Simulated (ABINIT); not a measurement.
# Excitons of Be2C (Fm-3m): kernels and approximations, part 2 of 3

How far does the k mesh set the exciton binding of Be2C (Fm-3m)?

ABINIT 10.8.3.22 (patched build); PBE and many-body steps on it, plane waves. Known limits of the many-body steps: not at the basis limit; coarse k mesh; bindings not settled in the k mesh.

So far. Step 5 (Excitons): The lowest state lies at 4.171 eV, 0.445 eV under the direct gap. Step 6 (Triplet (no exchange term)): The lowest triplet lies at 4.151 eV; without spin-orbit coupling triplets are dark, so no spectrum is read.

The database entry behind the starting cell differs from later determinations by our own check (0.1 to 0.3 % short, probably kX units), so it need not match the best structure at ambient conditions.

### 7. Beyond Tamm-Dancoff

Level of this step: Bethe-Salpeter equation on PBE with a scissors shift, plane waves, norm-conserving pseudopotentials (ABINIT).

Contents of run.abi:

```
acell 3*1.0 Angstrom
rprim 
  -0.000000000000 2.165000000000 2.165000000000
  2.165000000000 -0.000000000000 2.165000000000
  2.165000000000 2.165000000000 -0.000000000000
ntypat 2
znucl 4 6
natom 3
typat 1 1 2
xred 
  0.250000000000 0.250000000000 0.250000000000
  0.750000000000 0.750000000000 0.750000000000
  0.000000000000 0.000000000000 0.000000000000
pp_dirpath "pseudos"
pseudos "Be.upf, C.upf"
ecut 38
ngkpt 4 4 4
nshiftk 1
shiftk 0 0 0
kptopt 1
chksymbreak 0
istwfk *1
occopt 1
irdwfk 1
optdriver 99
bs_calctype 1
mbpt_sciss 0.445 eV
bs_loband 4
nband 9
bs_exchange_term 1
bs_coulomb_term 11
bs_coupling 1
bs_algorithm 1
bs_freq_mesh 0 9 0.05 eV
zcut 0.15 eV
ecuteps 4
ecutwfn 19
inclvkb 2
irdscr 1
indata_prefix "in"
outdata_prefix "out"
tmpdata_prefix "tmp"
```

Run with:

```console
abinit run.abi > log
```

Numbers of over 12 decimals in the logs are rounded to 6 here.

The program printed:

```text
.Version 10.8.3.22 of ABINIT. v10.8.2 released Aug 2026.

 Symmetries : space group Fm -3 m (#225); Bravais cF (face-center cubic)
[... echo of the input left out ...]
== DATASET  1 ==================================================================
-   mpi_nproc: 1, omp_nthreads: -1 (-1 if OMP is not activated)

--- !DatasetInfo
iteration_state: {dtset: 1, }
dimensions: {natom: 3, nkpt: 8, mband: 9, nsppol: 1, nspinor: 1, nspden: 1, mpw: 560, }
cutoff_energies: {ecut:  19.0, pawecutdg:  -1.0, }
electrons: {nelect:   1.20000000E+01, charge:   0.00000000E+00, occopt:   1.00000000E+00, tsmear:   1.00000000E-02, }

 Exciton: Calculation of dielectric properties by solving the Bethe-Salpeter equation
 in frequency domain and reciprocal space on a transitions basis set.
 Based on a program developed by L. Reining, V. Olevano, F. Sottile,
 S. Albrecht, and G. Onida. Incorporated in ABINIT by M. Giantomassi.

.Using double precision arithmetic ; gwpc =  8

[... cell and pseudopotentials left out ...]
--------------------------------------------------------------------------------

 ==== K-mesh for the wavefunctions ====
 Number of points in the irreducible wedge :     8
[... list of points left out ...]
 Together with 48 symmetry operations and time-reversal symmetry
 yields    64 points in the full Brillouin Zone.

 ==== Q-mesh for the screening function ====
 Number of points in the irreducible wedge :     8
[... list of points left out ...]
 Together with 48 symmetry operations and time-reversal symmetry
 yields    64 points in the full Brillouin Zone.

 vcoul_init : cutoff-mode = AUXILIARY_FUNCTION
 q-points for optical limit:   1
     1)      0.000010    0.000020    0.000030
 setmesh: FFT mesh size selected  =    18x   18x   18
[...]
q = (  0.000000  0.000000  0.751876) [r.l.u.]
 q = (  0.000000  0.651144  0.651144) [r.l.u.]
 q = (  0.651144  0.000000  0.651144) [r.l.u.]
 q = (  0.651144  0.651144  0.000000) [r.l.u.]
 Number of electrons calculated from density =   11.9787; Expected =   12.0000
 average of density, n =  0.087460
 r_s =    1.3976
 omega_plasma =   28.5273 [eV]

. Writing resonant excitonic Hamiltonian on file out_BSR; file size=   0.00 [Gb].
. Writing coupling excitonic Hamiltonian on file out_BSC; file size=   0.00 [Gb].
. Direct diagonalization of the full excitonic Hamiltonian, Matrix size= 1152
. Using LAPACK sequential version to solve FHv = ev with H positive definite.
 First excitonic eigenvalue:    4.17 [eV].
 Last  excitonic eigenvalue:   20.04 [eV].

 GW  direct gap       4.62  0.00 [eV]
 EXC direct gap       4.17  0.00 [eV]
 EXC binding energy   0.45  0.00 [eV]

 Excitonic eigenvalues up to the GW energy gap [eV]
577 (  4.17  0.00)
578 (  4.17  0.00)
579 (  4.17  0.00)
[...]
584 (  4.19  0.00)
585 (  4.19  0.00)

 Macroscopic dielectric function:
 omega [eV] <KS_RPA_nlf>  <GW_RPA_nlf>  <BSE>
   0.0000   8.5180   0.0000   8.0461   0.0000   8.5737   0.0000
   0.0500   8.5184   0.0028   8.0465   0.0022   8.5742   0.0031
   0.1000   8.5198   0.0056   8.0476   0.0044   8.5757   0.0061
[...]
0.4000   8.5476   0.0224   8.0699   0.0179   8.6064   0.0247
   0.4500   8.5556   0.0253   8.0762   0.0202   8.6151   0.0279

 Writing KS-RPA macroscopic dielectric function without local fields to file: out_RPA_NLF_MDF
 Writing GW-RPA macroscopic dielectric function without local fields to file: out_GW_NLF_MDF
 Writing EXC Macroscopic dielectric function to file: out_EXC_MDF

== END DATASET(S) ==============================================================
================================================================================

 -outvars: echo values of variables after computation  --------
           etotal      0.0000000000E+00
            nband           9
             nkpt           8
          spgroup         225
 [... the other variables as echoed above ...]

 Calculation completed.
```

This step gave:

* direct gap of the transition levels: 4.616 eV
* transitions in the window: 576
* lowest state: 4.17 eV
* binding of the lowest state below the direct gap: 0.4463 eV
* Coulomb term of one mesh cell: 0.4543 eV

The binding is 0.98 times the screened Coulomb term of one mesh cell (0.45 eV), so it is not shown settled.

The lowest state lies at 4.170 eV, 0.446 eV under the direct gap.

The ε₂ has structure finer than the step of the table below, so its rows give means over 0.25 eV, whole bins alone (the curve runs from 0 to 9 eV). Peaks (eV: height): BSE 4.200: 18.7, 5.900: 17.2, 6.650: 58.1; no electron-hole interaction 4.600: 15.8, 7.750: 71.8; Kohn-Sham, no shift 4.150: 15.7, 7.350: 72.0.

Mean over the three Cartesian directions of q; broadening 0.15 eV; transition window only. Limits: finite bands, cutoff and mesh; coarse k mesh; exciton not shown settled in the k mesh. Table of ε₂ by photon energy; means over each step:

| photon energy (eV) | BSE | no electron-hole interaction | Kohn-Sham, no shift |
| --- | --- | --- | --- |
| 0.25 | 0.0154 | 0.0111 | 0.0139 |
| 0.50 | 0.0312 | 0.0225 | 0.0282 |
| 0.75 | 0.0478 | 0.0344 | 0.0433 |
| 1.00 | 0.0658 | 0.0470 | 0.0595 |
| 1.25 | 0.0858 | 0.0607 | 0.0774 |
| 1.50 | 0.109 | 0.0759 | 0.0979 |
| 1.75 | 0.136 | 0.0931 | 0.122 |
| 2.00 | 0.169 | 0.113 | 0.151 |
| 2.25 | 0.210 | 0.137 | 0.188 |
| 2.50 | 0.266 | 0.167 | 0.236 |
| 2.75 | 0.344 | 0.205 | 0.305 |
| 3.00 | 0.465 | 0.257 | 0.411 |
| 3.25 | 0.674 | 0.331 | 0.597 |
| 3.50 | 1.11 | 0.449 | 0.992 |
| 3.75 | 2.38 | 0.664 | 2.17 |
| 4.00 | 8.43 | 1.15 | 7.91 |
| 4.25 | 14.5 | 2.76 | 11.8 |
| 4.50 | 4.52 | 10.3 | 3.52 |
| 4.75 | 2.08 | 9.67 | 1.67 |
| 5.00 | 1.73 | 2.80 | 1.37 |
| 5.25 | 2.07 | 1.54 | 1.57 |
| 5.50 | 3.47 | 1.38 | 2.49 |
| 5.75 | 9.70 | 1.69 | 6.57 |
| 6.00 | 14.0 | 2.95 | 8.49 |
| 6.25 | 11.8 | 7.98 | 6.69 |
| 6.50 | 34.1 | 7.53 | 16.2 |
| 6.75 | 47.4 | 7.48 | 33.0 |
| 7.00 | 38.9 | 20.9 | 30.2 |
| 7.25 | 33.6 | 33.1 | 58.2 |
| 7.50 | 15.1 | 32.3 | 39.1 |
| 7.75 | 6.22 | 62.6 | 12.8 |
| 8.00 | 6.39 | 29.3 | 12.9 |
| 8.25 | 7.17 | 11.6 | 8.31 |
| 8.50 | 3.18 | 13.1 | 3.75 |
| 8.75 | 2.65 | 6.65 | 4.58 |

### 8. RPA with local fields (no direct term)

Edit run.abi of step 7 so:

```diff
@@ -30,6 +30,6 @@
 bs_exchange_term 1
-bs_coulomb_term 11
-bs_coupling 1
-bs_algorithm 1
-bs_freq_mesh 0 9 0.05 eV
+bs_coulomb_term 0
+bs_coupling 0
+bs_algorithm 2
+bs_freq_mesh 0 11 0.1 eV
 zcut 0.15 eV
@@ -39,2 +39,4 @@
 irdscr 1
+bs_haydock_niter 300
+bs_haydock_tol -0.02 0
 indata_prefix "in"
```

Run with:

```console
abinit run.abi > log
```

The program printed:

```text
.Version 10.8.3.22 of ABINIT. v10.8.2 released Aug 2026.

 Symmetries : space group Fm -3 m (#225); Bravais cF (face-center cubic)
[... echo of the input left out ...]
== DATASET  1 ==================================================================
-   mpi_nproc: 1, omp_nthreads: -1 (-1 if OMP is not activated)

--- !DatasetInfo
iteration_state: {dtset: 1, }
dimensions: {natom: 3, nkpt: 8, mband: 9, nsppol: 1, nspinor: 1, nspden: 1, mpw: 560, }
cutoff_energies: {ecut:  19.0, pawecutdg:  -1.0, }
[...]
0.1000   8.5198   0.0056   8.0476   0.0044   7.7385   0.0040
   0.2000   8.5254   0.0111   8.0521   0.0089   7.7425   0.0080
[...]
0.8000   8.6385   0.0463   8.1423   0.0368   7.8232   0.0329
   0.9000   8.6714   0.0527   8.1684   0.0418   7.8465   0.0373

== END DATASET(S) ==============================================================
================================================================================

 -outvars: echo values of variables after computation  --------
           etotal      0.0000000000E+00
            nband           9
             nkpt           8
          spgroup         225
 [... the other variables as echoed above ...]

 Calculation completed.
```

This step gave:

| Quantity | Value |
| --- | --- |
| direct gap of the transition levels | 4.616 eV |
| transitions in the window | 576 |

Mean over the three Cartesian directions of q; broadening 0.15 eV; transition window only. Limits: finite bands, cutoff and mesh; coarse k mesh. ε₂ against photon energy; read off at these points:

| photon energy (eV) | BSE | no electron-hole interaction | Kohn-Sham, no shift |
| --- | --- | --- | --- |
| 0.00 | 0 | 0 | 0 |
| 0.30 | 0.012 | 0.0134 | 0.0167 |
| 0.60 | 0.0243 | 0.0272 | 0.0341 |
| 0.90 | 0.0373 | 0.0418 | 0.0527 |
| 1.20 | 0.0515 | 0.0578 | 0.0736 |
| 1.50 | 0.0675 | 0.0758 | 0.0977 |
| 1.80 | 0.0859 | 0.0967 | 0.127 |
| 2.10 | 0.108 | 0.122 | 0.164 |
| 2.40 | 0.136 | 0.154 | 0.214 |
| 2.70 | 0.172 | 0.196 | 0.288 |
| 2.90 | 0.204 | 0.233 | 0.360 |
| 3.20 | 0.272 | 0.312 | 0.542 |
| 3.50 | 0.384 | 0.445 | 0.963 |
| 3.80 | 0.609 | 0.715 | 2.46 |
| 4.10 | 1.22 | 1.47 | 13.1 |
| 4.40 | 4.18 | 5.38 | 5.16 |
| 4.60 | 13.3 | 15.8 | 2.25 |
| 4.70 | 12.4 | 12.3 | 1.76 |
| 5.00 | 2.50 | 2.60 | 1.35 |
| 5.30 | 1.27 | 1.43 | 1.64 |
| 5.60 | 1.19 | 1.42 | 3.20 |
| 5.90 | 1.70 | 2.14 | 10.8 |
| 6.20 | 4.71 | 6.34 | 5.96 |
| 6.50 | 6.18 | 7.03 | 14.6 |
| 6.80 | 4.57 | 8.02 | 33.5 |
| 7.10 | 12.7 | 31.9 | 32.1 |
| 7.40 | 26.8 | 28.8 | 62.7 |
| 7.70 | 39.1 | 63.5 | 13.5 |
| 7.90 | 77.9 | 47.1 | 10.9 |
| 8.00 | 51.1 | 25.9 | 13.5 |
| 8.20 | 17.2 | 11.6 | 9.89 |
| 8.50 | 14.2 | 14.6 | 3.55 |
| 8.80 | 14.4 | 5.06 | 5.28 |
| 9.10 | 4.75 | 3.51 | 2.45 |
| 9.40 | 5.79 | 4.72 | 1.25 |
| 9.70 | 1.90 | 1.57 | 1.27 |
| 10.00 | 1.28 | 1.15 | 3.02 |
| 10.30 | 1.68 | 1.93 | 2.33 |
| 10.60 | 3.72 | 2.31 | 3.00 |
| 10.90 | 3.47 | 3.43 | 1.49 |

### 9. Model screening

Edit run.abi of step 8 so:

```diff
@@ -30,3 +30,3 @@
 bs_exchange_term 1
-bs_coulomb_term 0
+bs_coulomb_term 21
 bs_coupling 0
@@ -38,3 +38,4 @@
 inclvkb 2
-irdscr 1
+mdf_epsinf 8.25
+irdden 1
 bs_haydock_niter 300
```

Run with:

```console
abinit run.abi > log
```

The program printed:

```text
.Version 10.8.3.22 of ABINIT. v10.8.2 released Aug 2026.

 Symmetries : space group Fm -3 m (#225); Bravais cF (face-center cubic)
[... echo of the input left out ...]
== DATASET  1 ==================================================================
-   mpi_nproc: 1, omp_nthreads: -1 (-1 if OMP is not activated)

--- !DatasetInfo
iteration_state: {dtset: 1, }
dimensions: {natom: 3, nkpt: 8, mband: 9, nsppol: 1, nspinor: 1, nspden: 1, mpw: 560, }
cutoff_energies: {ecut:  19.0, pawecutdg:  -1.0, }
[...]
0.1000   8.5198   0.0056   8.0476   0.0044   8.7547   0.0060
   0.2000   8.5254   0.0111   8.0521   0.0089   8.7607   0.0121
[...]
0.8000   8.6385   0.0463   8.1423   0.0368   8.8836   0.0504
   0.9000   8.6714   0.0527   8.1684   0.0418   8.9194   0.0574

== END DATASET(S) ==============================================================
================================================================================

 -outvars: echo values of variables after computation  --------
           etotal      0.0000000000E+00
            nband           9
             nkpt           8
          spgroup         225
 [... the other variables as echoed above ...]

 Calculation completed.
```

This step gave:

* direct gap of the transition levels: 4.616 eV
* transitions in the window: 576
* Coulomb term of one mesh cell: 0.4543 eV

### 10. Empty states on the mesh, 6×6×6 mesh, 21 bands

This step: DFT, PBE, plane waves, norm-conserving pseudopotentials.

Contents of run.abi:

```
acell 3*1.0 Angstrom
rprim 
  -0.000000000000 2.165000000000 2.165000000000
  2.165000000000 -0.000000000000 2.165000000000
  2.165000000000 2.165000000000 -0.000000000000
ntypat 2
znucl 4 6
natom 3
typat 1 1 2
xred 
  0.250000000000 0.250000000000 0.250000000000
  0.750000000000 0.750000000000 0.750000000000
  0.000000000000 0.000000000000 0.000000000000
pp_dirpath "pseudos"
pseudos "Be.upf, C.upf"
ecut 38
ngkpt 6 6 6
nshiftk 1
shiftk 0.11 0.21 0.31
kptopt 3
chksymbreak 0
iscf -2
irdden 1
istwfk *1
nband 21
nbdbuf 4
tolwfr 1e-09
nstep 60
prtvol 0
indata_prefix "in"
outdata_prefix "out"
tmpdata_prefix "tmp"
```

Run with:

```console
abinit run.abi > log
```

The program printed:

```text
.Version 10.8.3.22 of ABINIT. v10.8.2 released Aug 2026.

 Symmetries : space group Fm -3 m (#225); Bravais cF (face-center cubic)
[... echo of the input left out ...]
== DATASET  1 ==================================================================
-   mpi_nproc: 1, omp_nthreads: -1 (-1 if OMP is not activated)

--- !DatasetInfo
iteration_state: {dtset: 1, }
dimensions: {natom: 3, nkpt: 216, mband: 21, nsppol: 1, nspinor: 1, nspden: 1, mpw: 1550, }
cutoff_energies: {ecut:  38.0, pawecutdg:  -1.0, }
[...]
-3.36646   -3.36509   -0.25640    0.28563    0.28827    0.29320    0.44919    0.45473
   0.45505    0.54525    0.76040    0.77837    0.78278    0.91583    0.93410    1.00987
   1.22259    1.36543    1.36654    1.36984    1.92764
 prteigrs : prtvol=0 or 1, do not print more k-points.

== END DATASET(S) ==============================================================
================================================================================

 -outvars: echo values of variables after computation  --------
            nband          21
             nkpt         216
          spgroup         225
 [... the other variables as echoed above ...]

 Calculation completed.
```

This step gave:

```
gap                                                           : 1.307 eV
k of the valence top                                          : 0.0183, 0.035, 0.0517
k of the conduction bottom                                    : 0.0183, -0.465, -0.4483
least direct gap                                              : 4.245 eV
k points computed                                             : 216
lowest point of the top converged band, above the valence top : 22.82 eV
```

On this mesh the gap is 1.307 eV.

### 11. Denser, shifted k mesh (6×6×6)

This step: Bethe-Salpeter equation on PBE with a scissors shift, plane waves, norm-conserving pseudopotentials.

Edit run.abi of step 10 so:

```diff
@@ -21,10 +21,23 @@
 chksymbreak 0
-iscf -2
+istwfk *1
+occopt 1
+irdwfk 1
+optdriver 99
+bs_calctype 1
+mbpt_sciss 0.445 eV
+bs_loband 4
+nband 9
+bs_exchange_term 1
+bs_coulomb_term 21
+bs_coupling 0
+bs_algorithm 2
+bs_freq_mesh 0 11 0.1 eV
+zcut 0.15 eV
+ecuteps 3
+ecutwfn 19
+inclvkb 2
+mdf_epsinf 8.25
 irdden 1
-istwfk *1
-nband 21
-nbdbuf 4
-tolwfr 1e-09
-nstep 60
-prtvol 0
+bs_haydock_niter 300
+bs_haydock_tol -0.02 0
 indata_prefix "in"
```

Run with:

```console
abinit run.abi > log
```

The program printed:

```text
.Version 10.8.3.22 of ABINIT. v10.8.2 released Aug 2026.

 Symmetries : space group Fm -3 m (#225); Bravais cF (face-center cubic)
[... echo of the input left out ...]
== DATASET  1 ==================================================================
-   mpi_nproc: 1, omp_nthreads: -1 (-1 if OMP is not activated)

--- !DatasetInfo
iteration_state: {dtset: 1, }
dimensions: {natom: 3, nkpt: 216, mband: 9, nsppol: 1, nspinor: 1, nspden: 1, mpw: 555, }
cutoff_energies: {ecut:  19.0, pawecutdg:  -1.0, }
[...]
0.1000   6.8745   0.0034   6.5393   0.0028   7.2156   0.0040
   0.2000   6.8780   0.0069   6.5421   0.0057   7.2196   0.0080
[...]
0.8000   6.9479   0.0284   6.5996   0.0233   7.3005   0.0329
   0.9000   6.9681   0.0323   6.6162   0.0264   7.3239   0.0374

== END DATASET(S) ==============================================================
================================================================================

 -outvars: echo values of variables after computation  --------
           etotal      0.0000000000E+00
            nband           9
             nkpt         216
          spgroup         225
 [... the other variables as echoed above ...]

 Calculation completed.
```

Numbers from this step:

| Quantity | Value |
| --- | --- |
| direct gap of the transition levels | 4.689 eV |
| transitions in the window | 1944 |
| Coulomb term of one mesh cell | 0.3029 eV |

### 12. Empty states on the mesh, 8×8×8 mesh, 21 bands

This step: DFT, PBE, plane waves, norm-conserving pseudopotentials.

Contents of run.abi:

```
acell 3*1.0 Angstrom
rprim 
  -0.000000000000 2.165000000000 2.165000000000
  2.165000000000 -0.000000000000 2.165000000000
  2.165000000000 2.165000000000 -0.000000000000
ntypat 2
znucl 4 6
natom 3
typat 1 1 2
xred 
  0.250000000000 0.250000000000 0.250000000000
  0.750000000000 0.750000000000 0.750000000000
  0.000000000000 0.000000000000 0.000000000000
pp_dirpath "pseudos"
pseudos "Be.upf, C.upf"
ecut 38
ngkpt 8 8 8
nshiftk 1
shiftk 0.11 0.21 0.31
kptopt 3
chksymbreak 0
iscf -2
irdden 1
istwfk *1
nband 21
nbdbuf 4
tolwfr 1e-09
nstep 60
prtvol 0
indata_prefix "in"
outdata_prefix "out"
tmpdata_prefix "tmp"
```

Run with:

```console
abinit run.abi > log
```

The program printed:

```text
.Version 10.8.3.22 of ABINIT. v10.8.2 released Aug 2026.

 Symmetries : space group Fm -3 m (#225); Bravais cF (face-center cubic)
[... echo of the input left out ...]
== DATASET  1 ==================================================================
-   mpi_nproc: 1, omp_nthreads: -1 (-1 if OMP is not activated)

--- !DatasetInfo
iteration_state: {dtset: 1, }
dimensions: {natom: 3, nkpt: 512, mband: 21, nsppol: 1, nspinor: 1, nspden: 1, mpw: 1550, }
cutoff_energies: {ecut:  38.0, pawecutdg:  -1.0, }
[...]
-3.36647   -3.36509   -0.25690    0.28941    0.29094    0.29378    0.44860    0.45179
   0.45203    0.54415    0.76799    0.77886    0.78139    0.91322    0.92426    1.00978
   1.22326    1.36716    1.36779    1.36964    1.93607
 prteigrs : prtvol=0 or 1, do not print more k-points.

== END DATASET(S) ==============================================================
================================================================================

 -outvars: echo values of variables after computation  --------
            nband          21
             nkpt         512
          spgroup         225
 [... the other variables as echoed above ...]

 Calculation completed.
```

This step gave:

| Item | Value |
| --- | --- |
| gap | 1.249 eV |
| k of the valence top | 0.0138, 0.0263, 0.0388 |
| k of the conduction bottom | 0.0138, -0.4737, -0.4612 |
| least direct gap | 4.213 eV |
| k points computed | 512 |
| lowest point of the top converged band, above the valence top | 22.76 eV |

On this mesh the gap is 1.249 eV.

### 13. Denser, shifted k mesh (8×8×8)

This step: Bethe-Salpeter equation on PBE with a scissors shift, plane waves, norm-conserving pseudopotentials.

Edit run.abi of step 12 so:

```diff
@@ -21,10 +21,23 @@
 chksymbreak 0
-iscf -2
+istwfk *1
+occopt 1
+irdwfk 1
+optdriver 99
+bs_calctype 1
+mbpt_sciss 0.445 eV
+bs_loband 4
+nband 9
+bs_exchange_term 1
+bs_coulomb_term 21
+bs_coupling 0
+bs_algorithm 2
+bs_freq_mesh 0 11 0.1 eV
+zcut 0.15 eV
+ecuteps 3
+ecutwfn 19
+inclvkb 2
+mdf_epsinf 8.25
 irdden 1
-istwfk *1
-nband 21
-nbdbuf 4
-tolwfr 1e-09
-nstep 60
-prtvol 0
+bs_haydock_niter 300
+bs_haydock_tol -0.02 0
 indata_prefix "in"
```

Run with:

```console
abinit run.abi > log
```

The program printed:

```text
.Version 10.8.3.22 of ABINIT. v10.8.2 released Aug 2026.

 Symmetries : space group Fm -3 m (#225); Bravais cF (face-center cubic)
[... echo of the input left out ...]
== DATASET  1 ==================================================================
-   mpi_nproc: 1, omp_nthreads: -1 (-1 if OMP is not activated)

--- !DatasetInfo
iteration_state: {dtset: 1, }
dimensions: {natom: 3, nkpt: 512, mband: 9, nsppol: 1, nspinor: 1, nspden: 1, mpw: 553, }
cutoff_energies: {ecut:  19.0, pawecutdg:  -1.0, }
[...]
0.1000   6.7652   0.0033   6.4393   0.0027   7.0953   0.0038
   0.2000   6.7685   0.0066   6.4420   0.0055   7.0991   0.0076
[...]
0.8000   6.8355   0.0273   6.4973   0.0224   7.1765   0.0315
   0.9000   6.8548   0.0309   6.5132   0.0254   7.1989   0.0357

== END DATASET(S) ==============================================================
================================================================================

 -outvars: echo values of variables after computation  --------
           etotal      0.0000000000E+00
            nband           9
             nkpt         512
          spgroup         225
 [... the other variables as echoed above ...]

 Calculation completed.
```

Numbers from this step:

| Quantity | Value |
| --- | --- |
| direct gap of the transition levels | 4.657 eV |
| transitions in the window | 4608 |
| Coulomb term of one mesh cell | 0.2272 eV |

[end of part 2 of 3]

[Paths, hosts, dates, memory and timing lines, banners, echoed tables and standing remarks are left out of the program output.]

[Logs are printed without paths, hosts, clocks, repeated set-up lines and the standing remarks that a program may print on its own settings, such as how far it seeks lower states.]

[Runs of the session that timed out or met a known fault of the program may be left out.]

[Hosts, paths, dates, database ids (printed as entryN), source tags and the programs' standing remarks are cut or masked in the printed files.]

[G0W0 gaps are taken among the corrected bands and points alone; a level outside them can change the order at an edge.]

[Where the unnamed code stands beside ABINIT at settings called matched, ABINIT's density can come from a denser mesh and the files from another edition; pairs whose starting gaps differed by over 0.03 eV were left out, so agreement reads better than it is.]
